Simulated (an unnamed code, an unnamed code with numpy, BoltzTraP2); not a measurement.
Records of electronic-structure calculations.

```
! title: BN: polar coupling, polarons and model mobilities
! method: DFT LDA, scalar-relativistic, plane waves, PAW
! program: the unnamed code and the unnamed code with numpy post-processing
! settings of one run: cutoff 420 eV, 12×12×12 k-mesh, fixed occupations
! cost: 3 runs, 3.8 s in all on 4 threads of Arm Neoverse V2, shared host (the runs of this entry)
! notes: The continuum model cannot tell whether a carrier traps itself on a few atoms, as holes do in many halides and oxides. Two models stand side by side: the polaron model dresses the carrier and counts polar modes alone, while the relaxation-time model keeps the bare mass and adds acoustic and impurity scattering, so their mobilities need not agree. Hellwarth’s formula also reads low where kT is well under the phonon energy, by about 3kT/2ħω. These are closed-form models on parabolic, isotropic bands, good for trends. They leave out intervalley, optical deformation and piezoelectric scattering, so where polar coupling is weak the mobilities can be several times too high, for holes up to ten times. [rest of the remark cut]
! electron polaron: α = 0.453, binding 70.9 meV, Hellwarth mobility (polar modes) 1770 cm²/Vs at 300 K
! hole polaron: α = 0.655, binding 103 meV, Hellwarth mobility (polar modes) 734 cm²/Vs at 300 K
! electron mobility, model, 300 K, 1e17 cm⁻³: 1080 cm²/Vs
! hole mobility, model, 300 K, 1e17 cm⁻³: 740 cm²/Vs
! electron hydrogenic level: 109 meV, effective-mass donor or acceptor, conductivity mass and static constant
! electron bohr radius: 9.52 Å
! hole hydrogenic level: 174 meV, effective-mass donor or acceptor, conductivity mass and static constant
! hole bohr radius: 5.96 Å
! Fröhlich estimate of the gap shift: -172.2 meV, zero-point, weak-coupling estimate
! Wannier exciton binding: 153, 66.9 meV, with eps_inf and with eps_static
CELL_PARAMETERS angstrom
0.00000 1.81300 1.81300
1.81300 0.00000 1.81300
1.81300 1.81300 0.00000
ATOMIC_POSITIONS crystal
B 0.00000 0.00000 0.00000
N 0.25000 0.25000 0.25000
```

[Launcher and loader lines and one remark on files are left out of these logs.]

[Logs are printed without paths, hosts, clocks, repeated set-up lines and the standing remarks that a program may print on its own settings, such as how far it seeks lower states.]

[Hosts, paths, dates, database ids (printed as entryN), source tags and the programs' standing remarks are cut or masked in the printed files.]
